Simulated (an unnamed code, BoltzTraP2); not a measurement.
# BP: band edges, effective masses and transport

Wanted: the gap, valleys, effective masses and constant-relaxation-time transport of BP.

Method: DFT LDA, scalar-relativistic, plane waves, PAW, in the unnamed code.

## (1) Set-up

Symmetry: F-43m, No. 216, cubic system. Conventional cell: a = 4.538 Å, b = 4.538 Å, c = 4.538 Å, α = 90.00°, β = 90.00°, γ = 90.00°. B has 4 P at 1.97 Å nearest. Nearest to P lie 4 B at 1.97 Å. Farther neighbours are not listed.

## (2) A first look on a coarse mesh

A cheap first run: it tells metal from semiconductor and sets the mesh and the occupations of what follows.

Contents of input.yaml:

```yaml
crystal:
  lattice:
    - [0.0, 2.269, 2.269]
    - [2.269, 0.0, 2.269]
    - [2.269, 2.269, 0.0]
  atoms:
    - { symbol: B, position: [0.0, 0.0, 0.0] }
    - { symbol: P, position: [0.75, 0.75, 0.75] }
kpoints:
  mp_grid: { grid: [6, 6, 6] }
hamiltonian:
  xc: lda
scf:
  occupations: { method: gaussian, width: 0.05 }
output:
  forces: true
  stress: true
  eigenvalues: true
```

On the command line:

```
$ dft run input.yaml --threads 4 --pin off --max-ram 9216MiB --backend cpu --events-out ev --progress --plain --runs-dir out
```

Numbers of over 12 decimals in the logs are rounded to 6 here.

The log of the run:

```text
Engine: dft, aarch64-unknown-linux-gnu
Pseudopotentials: kind: paw
Pseudopotential: B, paw, valence charge 3, recommended cutoff 420 eV (normal), B.paw
Pseudopotential: P, paw, valence charge 5, recommended cutoff 420 eV (normal), P.paw
Functional definition: SPW92
  exchange = slater_x
  correlation = pw_c
Crystal: 2 atoms, lattice volume = 23.363 Å³
Basis set: ecut = 420 eV, 459 PW (Γ)
Bands: 8, of which v1, the nominal top of the filled ones, is band 4 counted from 1 (3 counted from 0)
Symmetry: 24 space group operations
Space group: F-43m (ITA 216), of the structure as read, at distance tolerance 2.9e-5 Å
k-points: 16 of 216 (time reversal used)
Non-local potential: B, projectors of the file, l = 0: 2, l = 1: 2, l = 2: 1
Non-local potential: P, projectors of the file, l = 0: 2, l = 1: 2, l = 2: 2
PAW form: soft (Blöchl's): semilocal exchange-correlation on the pseudo side does not see the compensation charge
PAW frozen core: B, regenerated for the run's functional, and the local potential with it (the file was generated under x = pbe(κ = 0.804, μ = 0.219515), c = pbe(β = 0.066725))
PAW frozen core: P, regenerated for the run's functional, and the local potential with it (the file was generated under x = pbe(κ = 0.804, μ = 0.219515), c = pbe(β = 0.066725))
PAW one-centre angular grid: B, 110 points (default); XC on 64 Gauss nodes
PAW one-centre angular grid: P, 110 points (default); XC on 64 Gauss nodes
Initial density: superposition of atomic densities (neutral atoms: chi_scale 0, normalization atom), corrected by the library's trained network
Initial wavefunctions: pseudopotential atomic-orbital guess
Functional: x = slater, c = lda
SCF iter   1: F=—  HF=-876.609436 eV  |F-HF|=—  |Δ(HF+E_count)|=         —  Δρ=5.20e-3  dr2=5.15e-3  ethr=1.77e-3  ⟨swp⟩=6.1  Hψ=1175  notcnv=0
preconditioner: auto → none  [insulator: Δε(μ)=1.293 eV  Ē_g=12.703 eV  σ=0.050 eV  W_gap=1.00  n_scr=0 (ndim 8)  ℏωp=21.7 eV  f_vac=0.000  D(μ)=0.00/eV (n_scr^D=0)  ε∞_Penn≈3.9]
SCF iter   2: F=—  HF=-876.608428 eV  |F-HF|=—  |Δ(HF+E_count)|=   1.01e-3  Δρ=2.38e-3  dr2=9.08e-4  ethr=6.44e-5  ⟨swp⟩=2.3  Hψ=310  notcnv=0
SCF iter   3: F=—  HF=-876.608199 eV  |F-HF|=—  |Δ(HF+E_count)|=   2.29e-4  Δρ=1.09e-3  dr2=1.27e-4  ethr=1.14e-5  ⟨swp⟩=2.1  Hψ=182  notcnv=0
SCF iter   4: F=—  HF=-876.608180 eV  |F-HF|=—  |Δ(HF+E_count)|=   1.96e-5  Δρ=2.26e-4  dr2=8.65e-6  ethr=1.59e-6  ⟨swp⟩=1.1  Hψ=131  notcnv=0
SCF iter   5: F=—  HF=-876.608180 eV  |F-HF|=—  |Δ(HF+E_count)|=   2.31e-9  Δρ=2.37e-5  dr2=1.44e-7  ethr=1.08e-7  ⟨swp⟩=2.0  Hψ=187  notcnv=0
SCF iter   6: F=-876.608180 eV  HF=-876.608180 eV  |F-HF|=2.85e-10  |Δ(HF+E_count)|=   3.50e-8  Δρ=1.68e-6  dr2=5.16e-10  ethr=1.25e-9  ⟨swp⟩=6.0  Hψ=681  notcnv=0
SCF 1 converged in 6 iterations: F = -876.608180 eV  dr2 = 5.16e-10
  greatest PAW one-centre occupation: 0.770 electrons in one spin orbital (limit 2), on the P atom at site 1 (counted from 0), in its partial waves of l = 0
SCF converged after 6 iterations
Free energy (F): -876.608180 eV
Harris-Foulkes:  -876.608180 eV  (|F-HF|=2.85e-10)
Internal energy: -876.608180 eV  (E = F + TS)
E sigma→0 (E₀):  -876.608180 eV
Fermi energy:    9.710656 eV
--- Per-component energies (eV) ---
  E_band       = 20.796324
  E_kinetic    = 122.135155
  E_local      = -70.189107  (includes V_loc(G=0)·N_el)
  E_nonlocal   = 46.860857
  E_hartree    = 17.003956
  E_xc         = -94.421369
  E_vxc        = -100.573408  (∫ρ·V_xc dr)
  E_paw        = -612.669339  (= ΣΔE_a)
  E_vpaw       = -11.445070  (= ΣTr[D̂ρ^β])
  E_aug_tail   = -0.000000  (compensation charges beyond the density's cutoff)
  E_ewald      = -285.491518
  E_core_change = 0.163186  (= ΣΔE_core)
  E_smearing   = -0.000000  (= −TS)
  E_closure    = 0.000000  (closes the sum)
  Σ components = -876.608180   (vs F -876.608180, Δ=0.00e0)
--- Forces (eV/Å), atoms counted from 1 ---
  atom   1  B     -0.00000000    -0.00000000     0.00000000
  atom   2  P      0.00000000     0.00000000     0.00000000
  max |Σ_I F_I| component: 3.89e-16 eV/Å
--- Stress (GPa, compression-positive) ---
       -5.108051      -0.000000      -0.000000
       -0.000000      -5.108051       0.000000
        0.000000       0.000000      -5.108051
  P = ⅓ Tr σ = -5.1081 GPa (-51.081 kbar)
--- Band table (eV; the first three rows and the last of 16) ---
  k-point 0: bands = ["-6.3364", "9.0616", "9.0616", "9.0616", "12.4351", "12.4351", "12.4351", "16.4115"]
  k-point 1: bands = ["-5.8395", "6.2423", "8.3998", "8.3998", "13.0387", "13.3316", "13.3316", "17.6557"]
  k-point 2: bands = ["-4.4232", "2.3566", "7.6008", "7.6008", "12.9314", "13.8740", "13.8740", "18.9818"]
  k-point 15: bands = ["-1.3064", "0.9470", "3.7549", "3.8689", "12.8327", "13.4082", "18.1014", "18.7152"]
```

Elapsed: 0.73 s, on 4 threads of Arm Neoverse V2, shared host; peak memory 0.24 GiB; 1.1 s of CPU time.

In the SCF lines HF is the Harris–Foulkes energy and dr2 the Hartree energy of the density residual, in eV; the loop may stop once dr2 is under the threshold and the program's other checks hold. Hψ counts applications of the Hamiltonian.

A gap read on the k-mesh alone can miss the band edges.

Numbers from this step:

```yaml
free_energy: -876.6082 eV
pressure: -5.108 GPa
energy_per_atom: -438.3041 eV
volume_per_atom: 11.68 Å³
vbm_k: 0, 0, 0
cbm_k: 0, -0.5, -0.5
gap_on_the_ground_state_mesh: 1.298 eV
direct_gap_on_the_ground_state_mesh: 3.373 eV
```

The cell starts stretched (-5.1 GPa), and the mesh shows a gap of 1.30 eV.

## (3) Run at the given cell

The cell keeps its given size, so that the results do not carry the functional's error in volume. Symmetry or small forces leave the ions in place.

input.yaml, the sections that differ from step 2:

```yaml
kpoints:
  mp_grid: { grid: [10, 10, 10] }
scf:
  occupations: { method: gaussian, width: 0.02 }
output:
  forces: true
  stress: true
  eigenvalues: true
  populations: true
# crystal, hamiltonian: as in step 2
```

The log of the run:

```text
[...]
Crystal: 2 atoms, lattice volume = 23.363 Å³
Basis set: ecut = 420 eV, 459 PW (Γ)
Bands: 8, of which v1, the nominal top of the filled ones, is band 4 counted from 1 (3 counted from 0)
Symmetry: 24 space group operations
[...]
k-points: 47 of 1000 (time reversal used)
[...]
SCF iter   1: F=—  HF=-876.626743 eV  |F-HF|=—  |Δ(HF+E_count)|=         —  Δρ=5.33e-3  dr2=5.44e-3  ethr=1.77e-3  ⟨swp⟩=6.1  Hψ=3526  notcnv=0
[...]
SCF iter   6: F=-876.625534 eV  HF=-876.625534 eV  |F-HF|=4.03e-10  |Δ(HF+E_count)|=   6.94e-8  Δρ=2.49e-6  dr2=1.00e-9  ethr=1.25e-9  ⟨swp⟩=6.0  Hψ=1966  notcnv=0
SCF 1 converged in 6 iterations: F = -876.625534 eV  dr2 = 1.00e-9
[...]
SCF converged after 6 iterations
Free energy (F): -876.625534 eV
[...]
Internal energy: -876.625534 eV  (E = F + TS)
E sigma→0 (E₀):  -876.625534 eV
Fermi energy:    9.648945 eV
[...]
--- Stress (GPa, compression-positive) ---
       -5.226257      -0.000000      -0.000000
       -0.000000      -5.226257       0.000000
       -0.000000       0.000000      -5.226257
  P = ⅓ Tr σ = -5.2263 GPa (-52.263 kbar)
--- Band table (eV; the first three rows and the last of 47) ---
[...]
--- Löwdin populations: 2 sites ---
  site symbol       q [e]
     0      B      3.6820
     1      P      4.2570
  spilling = 0.007613 (of n_electrons = 8.000000)
```

Run time: 0.95 s. Hardware: 4 threads; peak memory 0.27 GiB.

This step gave:

```yaml
free_energy: -876.6255 eV
pressure: -5.226 GPa
energy_per_atom: -438.3128 eV
cbm_k: 0, 0.4, 0.4
gap_on_the_ground_state_mesh: 1.187 eV
direct_gap_on_the_ground_state_mesh: 3.376 eV
```

For the gap on the ground-state mesh, step 2 gave 1.30 eV; this run, with k-mesh 10×10×10 and smearing width 0.02 eV, gives 1.19 eV.

## (4) Bands over the whole zone

A mesh of 24×24×24 points at fixed density shows where the extrema lie and feeds the interpolation.

input.yaml, the sections that differ from step 3:

```yaml
kpoints:
  mp_grid: { grid: [10, 10, 10] }
  band_path:
    path:
      - [[0.0, 0.0, 0.0], [-0.5, -0.5, 0.0], [-0.375, -0.375, 0.25]]
      - [[-0.375, 0.0, 0.375], [0.0, 0.0, 0.0], [0.0, 0.0, 0.5], [-0.5, -0.25, 0.25], [-0.5, -0.5, 0.0]]
    npoints: 8
scf:
  occupations: { method: gaussian, width: 0.01 }
  n_extra_bands: 8
output:
  eigenvalues: true
  boltztrap: { nscf_kmesh: [24, 24, 24] }
checkpoint:
  read: start.run
  write: ck
  compress: false
  write_wavefunctions: false
  write_every: 100000
# crystal, hamiltonian: as in step 3
```

The log of the run:

```text
[...]
Crystal: 2 atoms, lattice volume = 23.363 Å³
Basis set: ecut = 420 eV, 459 PW (Γ)
Bands: 12, of which v1, the nominal top of the filled ones, is band 4 counted from 1 (3 counted from 0)
Symmetry: 24 space group operations
[...]
k-points: 47 of 1000 (time reversal used)
[...]
Stability of the state it starts from, as read at its close in the unpolarized treatment: not read negative (Ritz values of 1 − χ₀K, real part plus size of imaginary part, from 0.65 to 2.1, by its mixing steps under the symmetry group of the SCF that read it)
[...]
iter 1 solved again at ethr=1.55e-6 eV; its pass at ethr=3.10e-3 eV (dr2=1.24e-4 eV) is discarded
SCF iter   1: F=—  HF=-876.625533 eV  |F-HF|=—  |Δ(HF+E_count)|=         —  Δρ=2.92e-6  dr2=1.35e-9  ethr=1.55e-6  ⟨swp⟩=3.2  Hψ=6067  notcnv=0
eigensolver tolerance schedule: the retry pair's looser diagonalisation over-reported the residual by 91536.35 of it (diagonalisation noise at an unbounded share of the residual, at the tolerance the schedule requests for it); recorded, not acted on — ethr = c·dr2/N_el stays at c = 1.0e-1
[...]
SCF iter   2: F=—  HF=-876.625534 eV  |F-HF|=—  |Δ(HF+E_count)|=   7.29e-7  Δρ=1.04e-6  dr2=1.48e-10  ethr=1.69e-11  ⟨swp⟩=6.0  Hψ=2548  notcnv=0
SCF iter   3: F=-876.625534 eV  HF=-876.625534 eV  |F-HF|=5.34e-12  |Δ(HF+E_count)|=  1.71e-12  Δρ=4.90e-7  dr2=2.58e-11  ethr=1.84e-12  ⟨swp⟩=1.0  Hψ=1464  notcnv=0
SCF 1 converged in 3 iterations: F = -876.625534 eV  dr2 = 2.58e-11
[...]
NSCF: frozen V_eff on 50 k-points
[...]
SCF converged after 3 iterations
Free energy (F): -876.625534 eV
[...]
Internal energy: -876.625534 eV  (E = F + TS)
E sigma→0 (E₀):  -876.625534 eV
Fermi energy:    9.649030 eV
[...]
--- Band table (eV; the first three rows and the last of 47) ---
  k-point 0: bands = [-6.3400, 9.0554, 9.0554, 9.0554, 12.4317, 12.4317, 12.4317, 16.4057, ... 4 higher]
  k-point 1: bands = [-6.1602, 7.7645, 8.7624, 8.7624, 12.8361, 12.8361, 12.8540, 16.9163, ... 4 higher]
  k-point 2: bands = [-5.6275, 5.4335, 8.2064, 8.2064, 13.0503, 13.5479, 13.5479, 18.0341, ... 4 higher]
  k-point 46: bands = [-1.2641, 1.0461, 3.5165, 3.6783, 13.5905, 14.3669, 17.2449, 17.6257, ... 4 higher]
```

It took 2.2 s on 4 threads; peak memory 0.29 GiB; 8 s of CPU time.

The electronic bands at the labelled points (eV, zero at the Fermi level of the run; v1 is the highest filled band, c1 the lowest empty one):

| point | v3 | v2 | v1 | c1 | c2 | c3 |
| --- | --- | --- | --- | --- | --- | --- |
| Γ | -0.59 | -0.59 | -0.59 | 2.78 | 2.78 | 2.78 |
| halfway | -4.24 | -3.32 | -3.32 | 1.17 | 4.27 | 7.05 |
| X | -9.08 | -4.70 | -4.70 | 0.71 | 0.95 | 11.35 |
| halfway | -8.96 | -5.65 | -4.54 | 0.98 | 2.33 | 10.62 |
| U | -8.66 | -6.84 | -4.09 | 1.49 | 5.31 | 9.03 |
| jump to K | -8.66 | -6.84 | -4.09 | 1.49 | 5.31 | 9.03 |
| halfway | -5.46 | -4.46 | -1.67 | 3.92 | 4.45 | 5.48 |
| Γ | -0.59 | -0.59 | -0.59 | 2.78 | 2.78 | 2.78 |
| halfway | -5.42 | -1.70 | -1.70 | 3.37 | 4.13 | 4.13 |
| L | -9.60 | -2.34 | -2.34 | 3.17 | 4.08 | 4.08 |
| halfway | -9.00 | -5.10 | -3.71 | 3.51 | 4.57 | 7.63 |
| W | -8.53 | -6.28 | -6.08 | 4.64 | 6.06 | 6.56 |
| halfway | -8.85 | -5.52 | -5.46 | 2.25 | 2.67 | 9.53 |
| X | -9.08 | -4.70 | -4.70 | 0.71 | 0.95 | 11.35 |

The electronic bands as a text plot (rows in eV, shown from -8.6 to 2.8 only):

```
    2.5 |++            +    ++        ++                     +
    2.1 |  ++     +        +                                 ++
    1.6 |    +            +                                   ++
    1.1 |     ++   +++++++                                     ++
    0.6 |       +++++++                                         +
    0.2 |
   -0.3 |
   -0.8 |**                        ******
   -1.2 |                        **  *  ****
   -1.7 |  **                   *           *
   -2.2 |                     **   **        *****
   -2.7 |    *                     **    **       ***
   -3.1 |    ***            **   **                 **
   -3.6 |                  *                          *
   -4.1 |     ****       **      **        *         *
   -4.6 |         *******       *                      *        *
   -5.0 |             *                               * *     **
   -5.5 |       **     *      ***           *            *   *
   -6.0 |               *                              *  ***
   -6.5 |                *  ****                        ***
   -6.9 |         *       **                 **
   -7.4 |                   **
   -7.9 |
   -8.4 |          **      *                   *        ****
         Γ           X  U|K            Γ         L        W     X
```

On this path the gap is indirect, 1.20 eV, with the valence top at Γ and the conduction bottom between Γ and X. The least direct gap is 3.38 eV.

## (5) Search between mesh points

An extremum need not lie on a mesh point. Small steps around each candidate give slope and curvature, and a Newton step moves towards the true extremum.

input.yaml, the sections that differ from step 4:

```yaml
kpoints:
  mp_grid: { grid: [10, 10, 10] }
output:
  eigenvalues: true
  eigenstates:
    kpoints:
      - [0.0, 0.416666667, 0.416666667]
      - [0.0, 0.434708863, 0.434708863]
      - [0.018042196, 0.416666667, 0.434708863]
      - [0.018042196, 0.434708863, 0.416666667]
      - [0.012757759, 0.429424426, 0.442182185]
      - [-0.012757759, 0.429424426, 0.416666667]
      - [0.012757759, 0.442182185, 0.429424426]
      - [-0.012757759, 0.416666667, 0.429424426]
      - [0.025515518, 0.429424426, 0.429424426]
      - [0.0, 0.403908908, 0.429424426]
      - [0.0, 0.398624471, 0.398624471]
      - [-0.018042196, 0.416666667, 0.398624471]
      - [-0.018042196, 0.398624471, 0.416666667]
      - [-0.012757759, 0.403908908, 0.391151149]
      - [0.012757759, 0.403908908, 0.416666667]
      - [-0.012757759, 0.391151149, 0.403908908]
      - [0.012757759, 0.416666667, 0.403908908]
      - [-0.025515518, 0.403908908, 0.403908908]
      - [0.0, 0.429424426, 0.403908908]
# crystal, hamiltonian, scf, checkpoint: as in step 4
```

The log of the run:

```text
[...]
Crystal: 2 atoms, lattice volume = 23.363 Å³
Basis set: ecut = 420 eV, 459 PW (Γ)
Bands: 12, of which v1, the nominal top of the filled ones, is band 4 counted from 1 (3 counted from 0)
Symmetry: 24 space group operations
[...]
k-points: 47 of 1000 (time reversal used)
[...]
SCF iter   3: F=-876.625534 eV  HF=-876.625534 eV  |F-HF|=5.34e-12  |Δ(HF+E_count)|=  1.71e-12  Δρ=4.90e-7  dr2=2.58e-11  ethr=1.84e-12  ⟨swp⟩=1.0  Hψ=1464  notcnv=0
SCF 1 converged in 3 iterations: F = -876.625534 eV  dr2 = 2.58e-11
[...]
SCF converged after 3 iterations
Free energy (F): -876.625534 eV
[...]
Internal energy: -876.625534 eV  (E = F + TS)
E sigma→0 (E₀):  -876.625534 eV
Fermi energy:    9.649030 eV
[...]
--- Band table (eV; the first three rows and the last of 47) ---
  k-point 0: bands = [-6.3400, 9.0554, 9.0554, 9.0554, 12.4317, 12.4317, 12.4317, 16.4057, ... 4 higher]
  k-point 1: bands = [-6.1602, 7.7645, 8.7624, 8.7624, 12.8361, 12.8361, 12.8540, 16.9163, ... 4 higher]
  k-point 2: bands = [-5.6275, 5.4335, 8.2064, 8.2064, 13.0503, 13.5479, 13.5479, 18.0341, ... 4 higher]
  k-point 46: bands = [-1.2641, 1.0461, 3.5165, 3.6783, 13.5905, 14.3669, 17.2449, 17.6257, ... 4 higher]
```

Elapsed: 0.58 s, on 4 threads; peak memory 0.26 GiB; 1.8 s of CPU time.

## (6) Search between mesh points

input.yaml, the sections that differ from step 5:

```yaml
output:
  eigenvalues: true
  eigenstates:
    kpoints:
      - [0.0, 0.41294182, 0.41294182]
      - [0.0, 0.418955885, 0.418955885]
      - [0.006014065, 0.41294182, 0.418955885]
      - [0.006014065, 0.418955885, 0.41294182]
      - [0.004252586, 0.417194406, 0.421446992]
      - [-0.004252586, 0.417194406, 0.41294182]
      - [0.004252586, 0.421446992, 0.417194406]
      - [-0.004252586, 0.41294182, 0.417194406]
      - [0.008505173, 0.417194406, 0.417194406]
      - [0.0, 0.408689233, 0.417194406]
      - [0.0, 0.406927754, 0.406927754]
      - [-0.006014065, 0.41294182, 0.406927754]
      - [-0.006014065, 0.406927754, 0.41294182]
      - [-0.004252586, 0.408689233, 0.404436647]
      - [0.004252586, 0.408689233, 0.41294182]
      - [-0.004252586, 0.404436647, 0.408689233]
      - [0.004252586, 0.41294182, 0.408689233]
      - [-0.008505173, 0.408689233, 0.408689233]
      - [0.0, 0.417194406, 0.408689233]
# crystal, kpoints, hamiltonian, scf, checkpoint: as in step 5
```

The log of the run:

```text
[...]
Crystal: 2 atoms, lattice volume = 23.363 Å³
Basis set: ecut = 420 eV, 459 PW (Γ)
Bands: 12, of which v1, the nominal top of the filled ones, is band 4 counted from 1 (3 counted from 0)
Symmetry: 24 space group operations
[...]
k-points: 47 of 1000 (time reversal used)
[...]
Fermi energy:    9.649030 eV
[...]
--- Band table (eV; the first three rows and the last of 47) ---
  k-point 0: bands = [-6.3400, 9.0554, 9.0554, 9.0554, 12.4317, 12.4317, 12.4317, 16.4057, ... 4 higher]
  k-point 1: bands = [-6.1602, 7.7645, 8.7624, 8.7624, 12.8361, 12.8361, 12.8540, 16.9163, ... 4 higher]
  k-point 2: bands = [-5.6275, 5.4335, 8.2064, 8.2064, 13.0503, 13.5479, 13.5479, 18.0341, ... 4 higher]
  k-point 46: bands = [-1.2641, 1.0461, 3.5165, 3.6783, 13.5905, 14.3669, 17.2449, 17.6257, ... 4 higher]
[key lines of the parts left out:]
SCF converged after 3 iterations
Free energy (F): -876.625534 eV
```

Wall time 0.58 s (4 threads); peak memory 0.26 GiB; 1.8 s of CPU time.

(Part 1 of 2 ends here.)

[Launcher and loader lines and one remark on files are left out of these logs.]

[Logs are printed without paths, hosts, clocks, repeated set-up lines and the standing remarks that a program may print on its own settings, such as how far it seeks lower states.]

[Hosts, paths, dates, database ids (printed as entryN), source tags and the programs' standing remarks are cut or masked in the printed files.]
